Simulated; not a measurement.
**TiH2 doped with V (162 atoms): cheaper and dearer calculations compared**

Aim: see how far forces, energy and pressure of TiH2 doped with V (162 atoms) move when the settings change, and what each change costs. A setting counts as converged where the r.m.s. difference of forces stays under 1 % of the r.m.s. force.

Program: an electronic-structure code. Level of theory: Kohn-Sham DFT, PBE, PAW (set soft_2), plane waves. Results are calculated unless marked as measured.

### Step 1. The starting structure

The cell holds 162 atoms: 51 Ti, 108 H and 3 V. Its edges and angles: a = 9.579 Å, b = 9.579 Å, c = 12.801 Å, α = 90.0°, β = 90.0°, γ = 90.0°. It derives from TiH2 (I4/mmm, COD entry) and VH2, repeated 3×3×3. I4/mmm (COD entry) TiH2 (cell 3.193, 3.193, 4.267, 90, 90, 90), 3 x 3 x 3 conventional cells, 3 Ti replaced by V at random; not relaxed, displaced by a Gaussian of 0.02 Å.

Before any run, some limits are plain. The electron count is odd and the run has no spin polarisation.

### Step 2. Plane-wave single point

The first run fixes the reference, at a cutoff of 420 eV.

Input file input.yaml:

```yaml
crystal:
  lattice:
    - [9.579, 0.0, 0.0]
    - [0.0, 9.579, 0.0]
    - [0.0, 0.0, 12.801]
  atoms:
    - { symbol: Ti, position: [0.99977, 0.99947, 0.00263] }
    - { symbol: Ti, position: [0.17083, 0.16492, 0.16595] }
    - { symbol: H, position: [0.00295, 0.16999, 0.08374] }
    - { symbol: H, position: [0.16802, 0.99766, 0.08042] }
    - { symbol: H, position: [0.99919, 0.1604, 0.24921] }
    - { symbol: H, position: [0.16726, 0.99978, 0.25029] }
    - { symbol: Ti, position: [0.00078, 0.0001, 0.33426] }
    - { symbol: Ti, position: [0.16627, 0.16487, 0.50068] }
    - { symbol: H, position: [0.00309, 0.1675, 0.4176] }
    - { symbol: H, position: [0.16486, 0.99884, 0.4143] }
    - { symbol: H, position: [0.99991, 0.16628, 0.58415] }
    - { symbol: H, position: [0.16386, 0.99957, 0.57903] }
    - { symbol: Ti, position: [0.00206, 0.99713, 0.66729] }
    - { symbol: Ti, position: [0.1668, 0.16546, 0.83202] }
    - { symbol: H, position: [0.00051, 0.16692, 0.74994] }
    - { symbol: H, position: [0.16686, 0.99945, 0.75219] }
    - { symbol: H, position: [0.0033, 0.16466, 0.91608] }
    - { symbol: H, position: [0.16893, 0.00396, 0.91808] }
    - { symbol: Ti, position: [0.00472, 0.33198, 0.00079] }
    - { symbol: Ti, position: [0.16871, 0.497, 0.1679] }
    - { symbol: H, position: [0.99696, 0.50106, 0.08168] }
    - { symbol: H, position: [0.167, 0.33519, 0.08299] }
    - { symbol: H, position: [0.99757, 0.49464, 0.25015] }
    - { symbol: H, position: [0.16583, 0.33556, 0.25225] }
    - { symbol: Ti, position: [0.99949, 0.33093, 0.33503] }
    - { symbol: V, position: [0.16401, 0.50143, 0.50003] }
    - { symbol: H, position: [0.00158, 0.49967, 0.41613] }
    - { symbol: H, position: [0.16844, 0.3339, 0.4172] }
    - { symbol: H, position: [0.99901, 0.49812, 0.58567] }
    - { symbol: H, position: [0.17216, 0.33428, 0.58174] }
    - { symbol: Ti, position: [0.00104, 0.33732, 0.66134] }
    - { symbol: V, position: [0.16595, 0.49802, 0.8331] }
    [... 124 atom lines left out ...]
    - { symbol: Ti, position: [0.66527, 0.66283, 0.6644] }
    - { symbol: Ti, position: [0.83178, 0.83535, 0.831] }
    - { symbol: H, position: [0.66091, 0.83612, 0.75208] }
    - { symbol: H, position: [0.83126, 0.66718, 0.75007] }
    - { symbol: H, position: [0.67064, 0.83181, 0.91883] }
    - { symbol: H, position: [0.83549, 0.6685, 0.91579] }
kpoints:
  mp_grid: { grid: [2, 2, 1] }
hamiltonian:
  xc: pbe
scf:
  occupations: { method: fermi_dirac, width: 0.025 }
output:
  forces: true
  stress: true
  populations: true
  dos:
    method: { smearing: { sigma: 0.08 } }
    de: 0.1
    projected: { site_lists: { H: [H], Ti: [Ti], V: [V] } }
  eigenvalues: true
  write_density: true
  write_potential: true
  volumetric_format: npy
  elf: true
```

The run is started by

```
$ dft run input.yaml --threads 4 --pin off --max-ram 8192MiB --backend cpu --events-out ev --progress --plain --runs-dir out
```

Numbers of over 12 decimals in the logs are rounded to 6 here.

The log of the run:

```text
Engine: dft, x86_64-unknown-linux-gnu
Pseudopotentials: kind: paw
Pseudopotential: Ti, paw, valence charge 12, recommended cutoff 420 eV (normal), Ti.paw
Pseudopotential: H, paw, valence charge 1, recommended cutoff 420 eV (normal), H.paw
Pseudopotential: V, paw, valence charge 13, recommended cutoff 420 eV (normal), V.paw
[... 5 lines on functional and potentials left out ...]
Crystal: 162 atoms, lattice volume = 1174.584 Å³
Basis set: ecut = 420 eV, 22975 PW (Γ), exchange–correlation on 144×144×180 points (8 copies of the dense FFT grid, shifted against one another)
Bands: 542, of which v1, the nominal top of the filled ones, is band 380 counted from 1 (379 counted from 0)
Symmetry: 1 space group operations
Space group: P1 (ITA 1), of the structure as read, at distance tolerance 1.1e-4 Å
k-points: 4
[... 7 lines on functional and potentials left out ...]
Initial density: superposition of atomic densities (neutral atoms: chi_scale 0, normalization atom), corrected by the library's trained network
Initial wavefunctions: pseudopotential atomic-orbital guess
Functional: x = pbe(κ = 0.804, μ = 0.219515), c = pbe(β = 0.066725)
SCF iter   1: F=—  HF=-138011.050204 eV  |F-HF|=—  |Δ(HF+E_count)|=         —  Δρ=6.70e-3  dr2=1.05e0  ethr=1.77e-3  ⟨swp⟩=5.2  Hψ=6896  notcnv=0  defer=43
preconditioner: auto → Kerker (q_TF=auto, 2.537 Å⁻¹)  [metal: Δε(μ)=0.028 eV  Ē_g=6.037 eV  σ=0.025 eV  W_gap=0.28  n_scr=310 (ndim 8)  ℏωp=19.6 eV  f_vac=0.000  D(μ)=58.79/eV (n_scr^D=544)]
SCF iter   2: F=—  HF=-138011.040247 eV  |F-HF|=—  |Δ(HF+E_count)|=   9.96e-3  Δρ=3.75e-3  dr2=3.43e-1  ethr=1.39e-4  ⟨swp⟩=1.0  Hψ=2496  notcnv=0  defer=378
SCF iter   3: F=—  HF=-138011.035943 eV  |F-HF|=—  |Δ(HF+E_count)|=   4.30e-3  Δρ=4.56e-4  dr2=2.82e-3  ethr=4.52e-5  ⟨swp⟩=2.0  Hψ=1892  notcnv=0  defer=394
SCF iter   4: F=—  HF=-138011.035925 eV  |F-HF|=—  |Δ(HF+E_count)|=   1.76e-5  Δρ=1.76e-4  dr2=4.32e-4  ethr=3.72e-7  ⟨swp⟩=2.2  Hψ=2972  notcnv=0  defer=394
SCF iter   5: F=—  HF=-138011.035934 eV  |F-HF|=—  |Δ(HF+E_count)|=   9.07e-6  Δρ=4.30e-5  dr2=3.44e-5  ethr=5.69e-8  ⟨swp⟩=2.0  Hψ=3226  notcnv=0  defer=394
SCF iter   6: F=—  HF=-138011.034696 eV  |F-HF|=—  |Δ(HF+E_count)|=   1.24e-3  Δρ=1.54e-5  dr2=5.23e-6  ethr=4.53e-9  ⟨swp⟩=2.0  Hψ=3461  notcnv=0  defer=432
SCF iter   7: F=—  HF=-138011.034696 eV  |F-HF|=—  |Δ(HF+E_count)|=   2.51e-7  Δρ=4.72e-6  dr2=3.67e-7  ethr=6.90e-10  ⟨swp⟩=2.2  Hψ=2435  notcnv=0  defer=432
SCF iter   8: F=-138011.034696 eV  HF=-138011.034696 eV  |F-HF|=6.34e-8  |Δ(HF+E_count)|=   7.23e-8  Δρ=2.24e-6  dr2=7.76e-8  ethr=1.32e-11  ⟨swp⟩=12.5  Hψ=12362  notcnv=0
SCF 1 converged in 8 iterations: F = -138011.034696 eV  dr2 = 7.76e-8
  greatest PAW one-centre occupation: 0.999 electrons in one spin orbital (limit 2), on the V atom at site 31 (counted from 0), in its partial waves of l = 0
SCF converged after 8 iterations
Free energy (F): -138011.034696 eV
Harris-Foulkes:  -138011.034696 eV  (|F-HF|=6.34e-8)
Internal energy: -138010.903077 eV  (E = F + TS)
E sigma→0 (E₀):  -138010.968886 eV
Entropy (-TS):   -0.131619 eV (-0.812 meV/atom)
Fermi energy:    11.895795 eV
--- Per-component energies (eV) ---
  E_band       = -9566.037239
  E_kinetic    = 16499.305562
  E_local      = -48637.791428  (includes V_loc(G=0)·N_el)
  E_nonlocal   = 403.725636
  E_hartree    = 19814.052634
  E_xc         = -6418.257615
  E_vxc        = -8089.581124  (∫ρ·V_xc dr)
  E_paw        = -56818.824848  (= ΣΔE_a)
  E_vpaw       = -9369.632120  (= ΣTr[D̂ρ^β])
  E_aug_tail   = -0.124238  (compensation charges beyond the density's cutoff)
  E_ewald      = -62852.988778
  E_smearing   = -0.131619  (= −TS)
  E_closure    = 0.000000  (closes the sum)
  Σ components = -138011.034696   (vs F -138011.034696, Δ=0.00e0)
--- Forces (eV/Å), atoms counted from 1 ---
  atom   1  Ti     0.19636320     0.05244508    -0.43396289
  atom   2  Ti    -0.45790213     0.13719765     0.08514423
  atom   3  H     -0.02045924    -0.18358860     0.03161289
  atom   4  H     -0.00405218     0.08779251     0.22047336
  atom   5  H      0.10005653     0.29411526    -0.02572706
  atom   6  H      0.00997383    -0.00904020    -0.04925465
  atom   7  Ti    -0.12548636    -0.03416923    -0.16527413
  atom   8  Ti     0.21796664     0.39479934    -0.18275209
  atom   9  H     -0.13099129    -0.13009072    -0.02014853
  atom  10  H      0.18354808     0.03459829     0.18259328
  atom  11  H      0.00619079    -0.02335069    -0.04000391
  atom  12  H      0.15453782     0.04997718     0.42249415
  atom  13  Ti    -0.27405840     0.38136166    -0.02949098
  atom  14  Ti     0.05880872     0.31922543     0.23326880
[...]
atom 161  H     -0.15688413     0.13088245    -0.24815827
  atom 162  H     -0.05287139    -0.06566930     0.01547707
  max |Σ_I F_I| component: 1.07e-5 eV/Å
--- Stress (GPa, compression-positive) ---
       -2.218247      -0.009428       0.109497
       -0.009428      -1.851367      -0.167674
        0.109497      -0.167674      -2.114103
  P = ⅓ Tr σ = -2.0612 GPa (-20.612 kbar)
--- Band table (eV) ---
  k-point 0: bands = ["-52.7068", "-52.6970", "-52.6908", "-45.3461", [... 526 levels ...], "15.1525", "15.1671", "15.1768", "15.3892", "15.4192", "15.4421", "15.4450", "15.4811", "15.5082", "15.5186", "15.5449", "15.8288"]
[...]
--- Löwdin populations: 162 sites ---
  site symbol       q [e]
     0     Ti     11.4832
     1     Ti     11.4758
     2      H      1.2156
[...]
161      H      1.2198
  spilling = 0.006095 (of n_electrons = 759.000000)
```

Elapsed: 1.9 min, on 4 threads of Intel Xeon Platinum 8259CL at 2.50GHz (Skylake/Cascade Lake), shared host; peak memory 6.4 GiB.

The column dr2 measures how far the density is from self-consistency, as an energy; F and HF (Harris–Foulkes) agree once it is small.

The program notes that it cut back its work space to fit the memory limit.

Numbers from this run:

| Quantity | Value |
| --- | --- |
| free energy | -138011.0347 eV |
| free energy per atom | -851.9200 eV/atom |
| SCF cycles | 8 |
| pressure | -2.061 GPa |
| r.m.s. force component | 0.1922 eV/Å |
| longest force | 0.9046 eV/Å |
| Fermi energy | 11.9 eV |
| levels partly filled by over 2 per cent | 26 |
| spilling of the projection | 0.006095 |

The r.m.s. force component of 0.19 eV/Å and the pressure of -2.1 GPa set the scale for the differences below.

### Step 3. Functional BLYP

BLYP pairs Becke exchange with LYP correlation, a common choice for molecules and liquids; it tends to underbind solids.

This step: Kohn-Sham DFT, BLYP, PAW (set soft_2), plane waves.

Edit input.yaml of step 2 so:

```diff
@@ -10,3 +10,3 @@
 hamiltonian:
-  xc: pbe
+  xc: blyp
 scf:
@@ -22,5 +22 @@
   eigenvalues: true
-  write_density: true
-  write_potential: true
-  volumetric_format: npy
-  elf: true
```

The log of the run:

```text
[...]
Crystal: 162 atoms, lattice volume = 1174.584 Å³
Basis set: ecut = 420 eV, 22975 PW (Γ), exchange–correlation on 144×144×180 points (8 copies of the dense FFT grid, shifted against one another)
Bands: 542, of which v1, the nominal top of the filled ones, is band 380 counted from 1 (379 counted from 0)
Symmetry: 1 space group operations
[...]
k-points: 4
[...]
SCF iter   1: F=—  HF=-138343.969251 eV  |F-HF|=—  |Δ(HF+E_count)|=         —  Δρ=1.46e-2  dr2=1.97e0  ethr=1.77e-3  ⟨swp⟩=5.2  Hψ=6757  notcnv=0  defer=38
[...]
SCF iter   8: F=—  HF=-138343.618325 eV  |F-HF|=—  |Δ(HF+E_count)|=   1.38e-7  Δρ=2.97e-6  dr2=1.80e-7  ethr=1.32e-11  ⟨swp⟩=9.5  Hψ=8729  notcnv=0
SCF iter   9: F=-138343.618325 eV  HF=-138343.618325 eV  |F-HF|=1.65e-8  |Δ(HF+E_count)|=   3.26e-9  Δρ=1.23e-6  dr2=2.44e-8  ethr=1.32e-11  ⟨swp⟩=3.0  Hψ=5231  notcnv=0
SCF 1 converged in 9 iterations: F = -138343.618325 eV  dr2 = 2.44e-8
[...]
SCF converged after 9 iterations
Free energy (F): -138343.618325 eV
[...]
Internal energy: -138343.480332 eV  (E = F + TS)
E sigma→0 (E₀):  -138343.549328 eV
Entropy (-TS):   -0.137993 eV (-0.852 meV/atom)
Fermi energy:    12.323549 eV
[...]
Σ components = -138343.618325   (vs F -138343.618325, Δ=0.00e0)
--- Forces (eV/Å), atoms counted from 1 ---
  atom   1  Ti     0.16963717     0.03785740    -0.41189943
  atom   2  Ti    -0.45045518     0.12728683     0.09385184
  atom   3  H     -0.02185928    -0.17430724     0.01531234
  atom   4  H     -0.00287959     0.08679552     0.22591430
[...]
atom 162  H     -0.05812676    -0.06205980     0.02914217
  max |Σ_I F_I| component: 8.39e-6 eV/Å
--- Stress (GPa, compression-positive) ---
        2.436278      -0.012408       0.103165
       -0.012408       2.752735      -0.157808
        0.103165      -0.157808       2.936441
  P = ⅓ Tr σ = 2.7085 GPa (27.085 kbar)
--- Band table (eV) ---
[...]
--- Löwdin populations: 162 sites ---
  site symbol       q [e]
     0     Ti     11.4610
     1     Ti     11.4548
     2      H      1.2352
[...]
161      H      1.2403
  spilling = 0.004876 (of n_electrons = 759.000000)
```

Elapsed: 1.8 min, on 4 threads; peak memory 6.4 GiB; 6.8 min of CPU time.

Forces differ from the reference by 17 meV/Å r.m.s., 8.7 % of their size; the pressure by +4.8 GPa.

### Step 4. Γ point alone

Γ alone is the cheapest sampling; it is sound only if the cell is large enough.

This step: Kohn-Sham DFT, PBE, PAW (set soft_2), plane waves.

Edit input.yaml of step 3 so:

```diff
@@ -8,5 +8,5 @@
 kpoints:
-  mp_grid: { grid: [2, 2, 1] }
+  mp_grid: { grid: [1, 1, 1] }
 hamiltonian:
-  xc: blyp
+  xc: pbe
 scf:
```

The log of the run:

```text
[...]
Crystal: 162 atoms, lattice volume = 1174.584 Å³
Basis set: ecut = 420 eV, 22975 PW (Γ), exchange–correlation on 144×144×180 points (8 copies of the dense FFT grid, shifted against one another)
Bands: 542, of which v1, the nominal top of the filled ones, is band 380 counted from 1 (379 counted from 0)
Symmetry: 1 space group operations
[...]
k-points: 1
[...]
SCF iter   1: F=—  HF=-138008.669232 eV  |F-HF|=—  |Δ(HF+E_count)|=         —  Δρ=5.67e-3  dr2=4.58e-1  ethr=1.77e-3  ⟨swp⟩=5.0  Hψ=1743  notcnv=0  defer=1
[...]
SCF iter   8: F=-138008.647827 eV  HF=-138008.647827 eV  |F-HF|=4.74e-8  |Δ(HF+E_count)|=   8.41e-8  Δρ=1.99e-6  dr2=6.75e-8  ethr=1.32e-11  ⟨swp⟩=10.0  Hψ=2132  notcnv=0
SCF 1 converged in 8 iterations: F = -138008.647827 eV  dr2 = 6.75e-8
[...]
SCF converged after 8 iterations
Free energy (F): -138008.647827 eV
[...]
Internal energy: -138008.406037 eV  (E = F + TS)
E sigma→0 (E₀):  -138008.526932 eV
Entropy (-TS):   -0.241790 eV (-1.493 meV/atom)
Fermi energy:    11.918937 eV
[...]
--- Forces (eV/Å), atoms counted from 1 ---
  atom   1  Ti     0.19370614     0.02451068    -0.42780725
  atom   2  Ti    -0.42835713     0.13581407     0.06775616
  atom   3  H     -0.02800459    -0.17710284     0.02733659
  atom   4  H      0.00448962     0.08228703     0.19788176
  atom   5  H      0.10098872     0.27815235    -0.03744564
  atom   6  H      0.00953510     0.00106585    -0.05774538
  atom   7  Ti    -0.11366950    -0.04171275    -0.12394560
  atom   8  Ti     0.23462123     0.44406413    -0.17907419
  atom   9  H     -0.13504127    -0.14849840    -0.02794421
  atom  10  H      0.19533365    -0.00139260     0.17452651
  atom  11  H     -0.00185604    -0.03072328    -0.02764140
  atom  12  H      0.14745063     0.02523860     0.41046586
  atom  13  Ti    -0.17009018     0.34907947    -0.02541309
  atom  14  Ti     0.02337491     0.28603006     0.32207730
[...]
atom 161  H     -0.16170265     0.10972569    -0.23307960
  atom 162  H     -0.07832845    -0.06228102     0.03357001
  max |Σ_I F_I| component: 1.06e-5 eV/Å
--- Stress (GPa, compression-positive) ---
       -3.176351      -0.014650       0.093526
       -0.014650      -2.831807      -0.130651
        0.093526      -0.130651       1.231832
  P = ⅓ Tr σ = -1.5921 GPa (-15.921 kbar)
--- Band table (eV) ---
[...]
--- Löwdin populations: 162 sites ---
  site symbol       q [e]
     0     Ti     11.4859
     1     Ti     11.4767
     2      H      1.2143
[...]
161      H      1.2177
  spilling = 0.006121 (of n_electrons = 759.000000)
```

Run time: 20 s. Hardware: 4 threads; peak memory 2.1 GiB; 75 s of CPU time.

Forces differ from the reference by 28 meV/Å r.m.s., 15 % of their size, far over a tolerance of 1 %; the energy by +15 meV/atom and the pressure by +0.47 GPa. The setting is coarser than the default on purpose.

### Step 5. RPW86 exchange with PBE correlation+rVV10

The model changes to rPW86 exchange with PBE correlation+rVV10: the semilocal functional is swapped along with the treatment of dispersion, so the differences belong to both.

This step: Kohn-Sham DFT, rPW86 exchange with PBE correlation+rVV10, PAW (set soft_2), plane waves.

Edit input.yaml of step 4 so:

```diff
@@ -8,5 +8,6 @@
 kpoints:
-  mp_grid: { grid: [1, 1, 1] }
+  mp_grid: { grid: [2, 2, 1] }
 hamiltonian:
-  xc: pbe
+  xc: { exchange: rpw86, correlation: pbe }
+  dispersion: rvv10
 scf:
```

The log of the run:

```text
[...]
Crystal: 162 atoms, lattice volume = 1174.584 Å³
Basis set: ecut = 420 eV, 22975 PW (Γ), exchange–correlation on 144×144×192 points (8 copies of the dense FFT grid, shifted against one another)
Bands: 542, of which v1, the nominal top of the filled ones, is band 380 counted from 1 (379 counted from 0)
Symmetry: 1 space group operations
[...]
k-points: 4
[...]
rVV10 density: all electrons in the spheres
[...]
SCF iter   1: F=—  HF=-139064.408700 eV  |F-HF|=—  |Δ(HF+E_count)|=         —  Δρ=1.02e-2  dr2=1.33e0  ethr=1.77e-3  ⟨swp⟩=5.2  Hψ=6839  notcnv=0  defer=43
[...]
SCF iter   7: F=—  HF=-139064.345195 eV  |F-HF|=—  |Δ(HF+E_count)|=   6.61e-7  Δρ=7.31e-6  dr2=5.99e-7  ethr=1.56e-9  ⟨swp⟩=2.0  Hψ=2979  notcnv=0  defer=432
SCF iter   8: F=-139064.345195 eV  HF=-139064.345195 eV  |F-HF|=4.21e-8  |Δ(HF+E_count)|=   5.11e-8  Δρ=2.87e-6  dr2=9.93e-8  ethr=1.32e-11  ⟨swp⟩=9.5  Hψ=8382  notcnv=0
SCF 1 converged in 8 iterations: F = -139064.345195 eV  dr2 = 9.93e-8
[...]
SCF converged after 8 iterations
Free energy (F): -139064.345195 eV
[...]
Internal energy: -139064.210507 eV  (E = F + TS)
E sigma→0 (E₀):  -139064.277851 eV
Entropy (-TS):   -0.134688 eV (-0.831 meV/atom)
Fermi energy:    11.973510 eV
[...]
Σ components = -139064.345195   (vs F -139064.345195, Δ=0.00e0)
--- Forces (eV/Å), atoms counted from 1 ---
  atom   1  Ti     0.18718266     0.04428576    -0.42885767
  atom   2  Ti    -0.46282937     0.13395239     0.09052181
  atom   3  H     -0.01950332    -0.18151839     0.02636527
  atom   4  H     -0.00464153     0.09018513     0.22476015
[...]
atom 162  H     -0.05343449    -0.06714380     0.02046303
  max |Σ_I F_I| component: 4.17e-5 eV/Å
--- Stress (GPa, compression-positive) ---
        0.080165      -0.011658       0.113748
       -0.011658       0.439052      -0.173211
        0.113748      -0.173211       0.102289
  P = ⅓ Tr σ = 0.2072 GPa (2.072 kbar)
--- Band table (eV) ---
[...]
--- Löwdin populations: 162 sites ---
  site symbol       q [e]
     0     Ti     11.4663
     1     Ti     11.4600
     2      H      1.2275
[...]
161      H      1.2323
  spilling = 0.005590 (of n_electrons = 759.000000)
```

It took 1.9 min on 4 threads; peak memory 5.4 GiB.

Keys that differ from the reference: hamiltonian.dispersion = "rvv10", hamiltonian.xc removed, hamiltonian.xc.correlation = "pbe" and hamiltonian.xc.exchange = "rpw86".

Forces differ from the reference by 6.7 meV/Å r.m.s., 3.5 % of their size; the pressure by +2.3 GPa.

(Continued in part 2 of 2.)

[Logs are printed without paths, hosts, clocks, repeated set-up lines and the standing remarks that a program may print on its own settings, such as how far it seeks lower states.]

[Hosts, paths, dates, database ids (printed as entryN), source tags and the programs' standing remarks are cut or masked in the printed files.]
